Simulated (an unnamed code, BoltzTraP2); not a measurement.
## VOF2: band edges, effective masses and transport

Aim: where do the bands of VOF2 have their extrema, how heavy are electrons and holes, and what Seebeck coefficient follows?

Main program and level: unnamed code; DFT PBEsol+U, scalar-relativistic, plane waves, PAW.

## 1. The structure

The structure is monoclinic, space group C2 (No. 5). Conventional cell: a = 10.115 Å, b = 3.732 Å, c = 3.085 Å, α = 90.00°, β = 107.03°, γ = 90.00°. Nearest to V lie 2 O at 1.68 to 2.05 Å and 4 F at 1.99 Å. O has 2 V at 1.68 to 2.05 Å nearest. F has 2 V at 1.99 Å nearest. Farther neighbours and most contacts between anions are not listed.

As a file:

```cif
data_structure
_symmetry_space_group_name_H-M 'C2'
_symmetry_Int_Tables_number 5
_cell_length_a 10.1155
_cell_length_b 3.7319
_cell_length_c 3.0851
_cell_angle_alpha 90.000
_cell_angle_beta 107.033
_cell_angle_gamma 90.000
_cell_volume 111.35
loop_
_atom_site_label
_atom_site_type_symbol
_atom_site_symmetry_multiplicity
_atom_site_Wyckoff_symbol
_atom_site_fract_x
_atom_site_fract_y
_atom_site_fract_z
_atom_site_occupancy
V1 V 2 a 0.00000 0.96886 0.00000 1
O1 O 2 a 0.00000 0.51825 0.00000 1
F1 F 4 c 0.87101 0.02273 0.37618 1
```

## 2. A first look on a coarse mesh

A coarse mesh with broad smearing shows cheaply whether there is a gap and how far the cell is from rest, and whether the moments survive. The later settings follow from it.

Contents of input.yaml:

```yaml
crystal:
  lattice:
    - [5.057731, -1.865933, 0.0]
    - [5.057731, 1.865933, 0.0]
    - [-0.903721, 0.0, 2.949807]
  atoms:
    - { symbol: V, position: [0.031137, 0.968863, 0.0], spin: 2.0 }
    - { symbol: O, position: [0.481753, 0.518247, 0.0] }
    - { symbol: F, position: [0.848281, 0.893739, 0.376185] }
    - { symbol: F, position: [0.106261, 0.151719, 0.623815] }
kpoints:
  mp_grid: { grid: [6, 6, 6] }
hamiltonian:
  xc: pbesol
  hubbard: { sites: [{ species: V, l: d, u_eff: 3.25 }] }
scf:
  occupations: { method: gaussian, width: 0.1 }
  lower_state_search: "off"
output:
  forces: true
  stress: true
  eigenvalues: true
  populations: true
magnetization:
  spin_polarized: true
```

Launch:

```
> dft run input.yaml --threads 2 --pin off --max-ram 5120MiB --backend cpu --events-out ev --progress --plain --runs-dir out
```

Numbers of over 12 decimals in the logs are rounded to 6 here.

Log:

```text
V: projections on atomic orbitals take those of the free atom [Ne] 3s2 3p6 3d3 4s2, of charge +0.00 (hamiltonian.pseudopotentials.projection_atoms); the dataset's partial waves leave at most 5.8e-7 of an orbital's norm unspanned inside its sphere
O: projections on atomic orbitals take those of the free atom [He] 2s2 2p4, of charge +0.00 (hamiltonian.pseudopotentials.projection_atoms); the dataset's partial waves leave at most 1.9e-8 of an orbital's norm unspanned inside its sphere
F: projections on atomic orbitals take those of the free atom [He] 2s2 2p5, of charge +0.00 (hamiltonian.pseudopotentials.projection_atoms); the dataset's partial waves leave at most 1.6e-8 of an orbital's norm unspanned inside its sphere
Engine: dft, aarch64-unknown-linux-gnu
Pseudopotentials: kind: paw
Pseudopotential: V, paw, valence charge 13, recommended cutoff 420 eV (normal), V.paw
Pseudopotential: O, paw, valence charge 6, recommended cutoff 420 eV (normal), O.paw
Pseudopotential: F, paw, valence charge 7, recommended cutoff 420 eV (normal), F.paw
Functional definition: PBEsol
  exchange = pbesol_x
  correlation = pbesol_c
Crystal: 4 atoms, lattice volume = 55.677 Å³
Basis set: ecut = 420 eV, 1091 PW (Γ), exchange–correlation on 80×80×48 points (8 copies of the dense FFT grid, shifted against one another)
Bands: 22, of which v1, the nominal top of the filled ones, is band 17 counted from 1 (16 counted from 0)
Symmetry: 2 space group operations
Space group: C2 (ITA 5), of the structure as read, at distance tolerance 3.8e-5 Å
Magnetic group: BNS 5.13 (UNI 20), of the structure as read, at distance tolerance 3.8e-5 Å
k-points: 68 of 216 (time reversal used)
Non-local potential: V, projectors of the file, l = 0: 3, l = 1: 2, l = 2: 3, l = 3: 1
Non-local potential: O, projectors of the file, l = 0: 2, l = 1: 2, l = 2: 1
Non-local potential: F, projectors of the file, l = 0: 2, l = 1: 2, l = 2: 1
PAW form: soft (Blöchl's): semilocal exchange-correlation on the pseudo side does not see the compensation charge
PAW frozen core: V, regenerated for the run's functional, and the local potential with it (the file was generated under x = pbe(κ = 0.804, μ = 0.219515), c = pbe(β = 0.066725))
PAW frozen core: O, regenerated for the run's functional, and the local potential with it (the file was generated under x = pbe(κ = 0.804, μ = 0.219515), c = pbe(β = 0.066725))
PAW frozen core: F, regenerated for the run's functional, and the local potential with it (the file was generated under x = pbe(κ = 0.804, μ = 0.219515), c = pbe(β = 0.066725))
PAW one-centre angular grid: V, 590 points (default); XC on 64 Gauss nodes
PAW one-centre angular grid: O, 110 points (default); XC on 64 Gauss nodes
PAW one-centre angular grid: F, 110 points (default); XC on 64 Gauss nodes
Initial density: superposition of atomic densities (chi_scale 0.1, normalization cell, long waves kept (reshape's long-wave potential 0.17 eV rms))
Starting moments: Σ|m| = 2 μB on 1 of 4 sites
Initial wavefunctions: pseudopotential atomic-orbital guess
Functional: x = pbesol(κ = 0.804, μ = 0.123457), c = pbesol(β = 0.046)
SCF iter   1: F=—  HF=-5054.415430 eV  |F-HF|=—  |Δ(HF+E_count)|=         —  Δρ=2.40e-1 (↑2.40e-1 ↓1.70e-1)  dr2=1.14e2  dr2_m=8.34e-1  M=1.690 μB ∫|m|=3.173 μB  β_m=1.00  ethr=3.10e-3  ⟨swp⟩=5.5  Hψ=13376  notcnv=0
preconditioner: auto → none  [metal: Δε(μ)=0.004 eV  Ē_g=10.471 eV  σ=0.100 eV  W_gap=0.02  n_scr=10 (ndim 8)  ℏωp=24.9 eV  f_vac=0.176  D(μ)=4.79/eV (n_scr^D=56)  sad-step TF]
SCF iter   2: F=—  HF=-5047.176449 eV  |F-HF|=—  |Δ(HF+E_count)|=    7.24e0  Δρ=1.10e-1 (↑1.10e-1 ↓4.94e-2)  dr2=7.82e0  dr2_m=1.27e0  M=1.000 μB ∫|m|=1.614 μB  β_m=0.30  ethr=3.10e-3  ⟨swp⟩=4.0  Hψ=8782  notcnv=0  defer=68
preconditioner: auto → Kerker (q_TF=auto, 2.501 Å⁻¹)  [metal: Δε(μ)=0.018 eV  Ē_g=13.465 eV  σ=0.100 eV  W_gap=0.10  n_scr=10 (ndim 8)  ℏωp=24.9 eV  f_vac=0.143  D(μ)=3.23/eV (n_scr^D=32)]
spin=Collinear: Kerker preconditioning applied to the charge; magnetization (m = ρ↑ − ρ↓) channel mixes plain (no charge-response kernel on spin).
SCF iter   3: F=—  HF=-5046.406361 eV  |F-HF|=—  |Δ(HF+E_count)|=   7.70e-1  Δρ=6.18e-2 (↑6.18e-2 ↓2.75e-2)  dr2=1.78e0  dr2_m=5.67e-1  M=1.000 μB ∫|m|=1.818 μB  β_m=0.30  ethr=3.10e-3  ⟨swp⟩=2.2  Hψ=6871  notcnv=0  defer=98
SCF iter   4: F=—  HF=-5046.434922 eV  |F-HF|=—  |Δ(HF+E_count)|=   2.86e-2  Δρ=2.98e-2 (↑2.98e-2 ↓2.36e-2)  dr2=6.88e-1  dr2_m=2.58e-1  M=1.000 μB ∫|m|=1.885 μB  β_m=1.00  ethr=3.10e-3  ⟨swp⟩=2.7  Hψ=6497  notcnv=0  defer=116
SCF iter   5: F=—  HF=-5046.483636 eV  |F-HF|=—  |Δ(HF+E_count)|=   4.87e-2  Δρ=1.12e-2 (↑8.28e-3 ↓1.12e-2)  dr2=2.73e-1  dr2_m=3.94e-3  M=1.000 μB ∫|m|=1.798 μB  β_m=0.30  ethr=2.08e-3  ⟨swp⟩=2.6  Hψ=6142  notcnv=0  defer=122
SCF iter   6: F=—  HF=-5046.515695 eV  |F-HF|=—  |Δ(HF+E_count)|=   3.21e-2  Δρ=1.03e-2 (↑6.62e-3 ↓1.03e-2)  dr2=1.44e-1  dr2_m=3.94e-3  M=1.000 μB ∫|m|=1.779 μB  β_m=0.30  ethr=8.28e-4  ⟨swp⟩=2.0  Hψ=3783  notcnv=0  defer=122
Mixer restart at iter 6: flushing history
spin-set hold released at iteration 6 (site moments contracting): the magnetisation degrees of freedom join the quasi-Newton model from the next iteration; the mixer history was flushed
SCF iter   7: F=—  HF=-5046.548649 eV  |F-HF|=—  |Δ(HF+E_count)|=   3.30e-2  Δρ=6.21e-3 (↑6.21e-3 ↓5.98e-3)  dr2=6.54e-2  dr2_m=8.14e-3  M=1.000 μB ∫|m|=1.697 μB  β_m=0.51  ethr=4.38e-4  ⟨swp⟩=2.0  Hψ=4467  notcnv=0  defer=129
SCF iter   8: F=—  HF=-5046.593245 eV  |F-HF|=—  |Δ(HF+E_count)|=   4.46e-2  Δρ=4.63e-3 (↑4.06e-3 ↓4.63e-3)  dr2=3.69e-2  dr2_m=5.89e-3  M=1.000 μB ∫|m|=1.634 μB  β_m=0.75  ethr=1.98e-4  ⟨swp⟩=2.0  Hψ=3347  notcnv=0  defer=129
SCF iter   9: F=—  HF=-5046.622562 eV  |F-HF|=—  |Δ(HF+E_count)|=   2.93e-2  Δρ=3.87e-3 (↑3.87e-3 ↓2.39e-3)  dr2=2.03e-2  dr2_m=2.72e-3  M=1.000 μB ∫|m|=1.497 μB  β_m=0.83  ethr=1.12e-4  ⟨swp⟩=2.5  Hψ=5408  notcnv=0  defer=136
SCF iter  10: F=—  HF=-5046.625481 eV  |F-HF|=—  |Δ(HF+E_count)|=   2.92e-3  Δρ=2.07e-3 (↑1.25e-3 ↓2.07e-3)  dr2=6.38e-3  dr2_m=5.05e-4  M=1.000 μB ∫|m|=1.457 μB  β_m=0.91  ethr=6.16e-5  ⟨swp⟩=2.1  Hψ=4244  notcnv=0  defer=136
SCF iter  11: F=—  HF=-5046.626864 eV  |F-HF|=—  |Δ(HF+E_count)|=   1.38e-3  Δρ=5.31e-4 (↑5.31e-4 ↓4.04e-4)  dr2=8.23e-4  dr2_m=1.63e-5  M=1.000 μB ∫|m|=1.410 μB  β_m=0.96  ethr=1.93e-5  ⟨swp⟩=2.0  Hψ=4504  notcnv=0  defer=136
SCF iter  12: F=—  HF=-5046.626921 eV  |F-HF|=—  |Δ(HF+E_count)|=   5.65e-5  Δρ=2.27e-4 (↑2.09e-4 ↓2.27e-4)  dr2=9.97e-5  dr2_m=1.34e-5  M=1.000 μB ∫|m|=1.403 μB  β_m=0.98  ethr=2.50e-6  ⟨swp⟩=2.0  Hψ=4123  notcnv=0  defer=136
SCF iter  13: F=—  HF=-5046.626928 eV  |F-HF|=—  |Δ(HF+E_count)|=   7.14e-6  Δρ=2.35e-4 (↑2.35e-4 ↓5.84e-5)  dr2=4.96e-5  dr2_m=5.46e-6  M=1.000 μB ∫|m|=1.406 μB  β_m=0.99  ethr=3.02e-7  ⟨swp⟩=2.0  Hψ=4204  notcnv=0  defer=136
SCF iter  14: F=—  HF=-5046.626930 eV  |F-HF|=—  |Δ(HF+E_count)|=   2.33e-6  Δρ=7.27e-5 (↑7.27e-5 ↓3.94e-5)  dr2=1.88e-6  dr2_m=1.42e-6  M=1.000 μB ∫|m|=1.408 μB  β_m=0.99  ethr=1.50e-7  ⟨swp⟩=1.7  Hψ=3493  notcnv=0  defer=136
SCF iter  15: F=—  HF=-5046.626932 eV  |F-HF|=—  |Δ(HF+E_count)|=   1.55e-6  Δρ=1.45e-5 (↑1.45e-5 ↓1.36e-5)  dr2=3.01e-7  dr2_m=2.55e-8  M=1.000 μB ∫|m|=1.410 μB  β_m=1.00  ethr=5.69e-9  ⟨swp⟩=2.3  Hψ=5080  notcnv=0  defer=136
SCF iter  16: F=—  HF=-5046.626932 eV  |F-HF|=—  |Δ(HF+E_count)|=   9.34e-8  Δρ=1.48e-5 (↑1.48e-5 ↓7.41e-6)  dr2=2.63e-7  dr2_m=1.47e-8  M=1.000 μB ∫|m|=1.410 μB  β_m=0.89  ethr=3.03e-10  ⟨swp⟩=9.6  Hψ=13647  notcnv=0
SCF iter  17: F=-5046.626932 eV  HF=-5046.626932 eV  |F-HF|=5.11e-8  |Δ(HF+E_count)|=   6.50e-9  Δρ=7.07e-6 (↑7.07e-6 ↓3.59e-6)  dr2=6.68e-8  dr2_m=2.99e-9  M=1.000 μB ∫|m|=1.410 μB  ethr=3.03e-10  ⟨swp⟩=2.3  Hψ=8714  notcnv=0
SCF 1 converged in 17 iterations: F = -5046.626932 eV  dr2 = 6.68e-8
  greatest PAW one-centre occupation: 1.000 electrons in one spin orbital (limit 2), on the V atom at site 0 (counted from 0), in its partial waves of l = 0
SCF converged after 17 iterations
Magnetization: 1.0000 μB (17.0000 up, 16.0000 down)
Absolute magnetization: 1.4108 μB (∫|ρ↑−ρ↓|, with the PAW one-centre terms)
Spin contamination: 0.0293 ħ² per cell (⟨S²⟩ above its minimum at these occupations)
Per-site moments (μB) at R_I (Å): [(0.801150, 0.693676), (-0.144965, 0.693676), (-0.00376034, 0.822484), (-0.00376034, 0.822484)]
Free energy (F): -5046.626932 eV
Harris-Foulkes:  -5046.626932 eV  (|F-HF|=5.11e-8)
Internal energy: -5046.626932 eV  (E = F + TS)
E sigma→0 (E₀):  -5046.626932 eV
Fermi energy:    3.448048 eV
--- Per-component energies (eV) ---
  E_band       = -445.881987
  E_kinetic    = 914.815106
  E_local      = -3604.514071  (includes V_loc(G=0)·N_el)
  E_nonlocal   = 147.247782
  E_hartree    = 1455.619715
  E_xc         = -356.368580
  E_vxc        = -456.754144  (∫ρ·V_xc dr)
  E_hubbard    = 2.534691  (on-site DFT+U / exact-exchange correction)
  E_vhub       = 0.046500  (the Hubbard potential's part of the band-sum identity)
  E_paw        = -1622.022144  (= ΣΔE_a)
  E_vpaw       = -357.960828  (= ΣTr[D̂ρ^β])
  E_aug_tail   = 0.006744  (compensation charges beyond the density's cutoff)
  E_ewald      = -1984.216027
  E_core_change = 0.269852  (= ΣΔE_core)
  E_smearing   = -0.000000  (= −TS)
  E_closure    = 0.000000  (closes the sum)
  Σ components = -5046.626932   (vs F -5046.626932, Δ=0.00e0)
--- Forces (eV/Å), atoms counted from 1 ---
  atom   1  V      0.00000000    -1.01620451    -0.00000000
  atom   2  O     -0.00000000     1.17283857     0.00000000
  atom   3  F      0.55363527    -0.07823863     0.16424188
  atom   4  F     -0.55363527    -0.07823863    -0.16424188
  max |Σ_I F_I| component: 1.57e-4 eV/Å
--- Stress (GPa, compression-positive) ---
       -4.543164       0.000000       0.795652
        0.000000      -9.362297      -0.000000
        0.795652      -0.000000      -6.940476
  P = ⅓ Tr σ = -6.9486 GPa (-69.486 kbar)
--- Band table (eV; the first three rows and the last of 136) ---
  k-point 0 ↑: bands = [... 13 lower, 1.1842, 1.2863, 1.8820, 2.4108, 4.5940, 4.8026, 5.9148, 7.1347, ... 1 higher]
  k-point 1 ↑: bands = [... 13 lower, 1.1683, 1.3599, 1.6502, 2.3535, 4.6008, 4.7058, 6.0436, 6.9365, ... 1 higher]
  k-point 2 ↑: bands = [... 13 lower, 0.9641, 1.1977, 1.4725, 2.1760, 4.5470, 4.6915, 6.1287, 6.6227, ... 1 higher]
  k-point 67 ↓: bands = [... 13 lower, 0.7522, 0.8687, 1.4108, 5.4033, 5.6625, 6.7970, 7.1005, 7.2339, ... 1 higher]
Occupation matrices written to <dir>
--- Löwdin populations: 4 sites ---
  site symbol       q [e]    m [muB]
     0      V     11.4330     1.1920
     1      O      6.5170    -0.1993
     2      F      7.4705    -0.0028
     3      F      7.4705    -0.0028
  spilling = 0.003302 (of n_electrons = 33.000000)
```

Wall time 27 s (2 threads of Arm Neoverse V1, shared host); peak memory 0.51 GiB; 44 s of CPU time.

The column dr2 measures how far the density is from self-consistency, as an energy; F and HF (Harris–Foulkes) agree once it is small.

A gap read on the k-mesh alone can miss the band edges.

Numbers from this step:

```yaml
free_energy: -5046.6269 eV
magnetization: 1.0000 μB
absolute_magnetization: 1.411 μB
site_moments: 0.8011, -0.1450, -0.003760, -0.003760 μB
pressure: -6.949 GPa
energy_per_atom: -1261.6567 eV
volume_per_atom: 13.92 Å³
gap_by_spin: 2.081, 3.615 eV
vbm_k: 0, 0, 0
cbm_k: 0, 0, -0.5
gap_on_the_ground_state_mesh: 2.081 eV
direct_gap_on_the_ground_state_mesh: 2.183 eV
```

Site moment by atom:

| atom | site moment (μB) |
| --- | --- |
| V1 | 0.801 |
| O2 | -0.145 |
| F3 | -0.004 |
| F4 | -0.004 |

Force by atom:

| atom | x (eV/Å) | y (eV/Å) | z (eV/Å) | size |
| --- | --- | --- | --- | --- |
| V1 | 0.00 | -1.02 | 0.00 | 1.02 |
| O2 | 0.00 | 1.17 | 0.00 | 1.17 |
| F3 | 0.55 | -0.08 | 0.16 | 0.58 |
| F4 | -0.55 | -0.08 | -0.16 | 0.58 |

The cell starts stretched (-6.9 GPa), and the mesh shows a gap of 2.08 eV.

(Part 1 of 5 ends here.)

[Launcher and loader lines and one remark on files are left out of these logs.]

[Logs are printed without paths, hosts, clocks, repeated set-up lines and the standing remarks that a program may print on its own settings, such as how far it seeks lower states.]

[Hosts, paths, dates, database ids (printed as entryN), source tags and the programs' standing remarks are cut or masked in the printed files.]
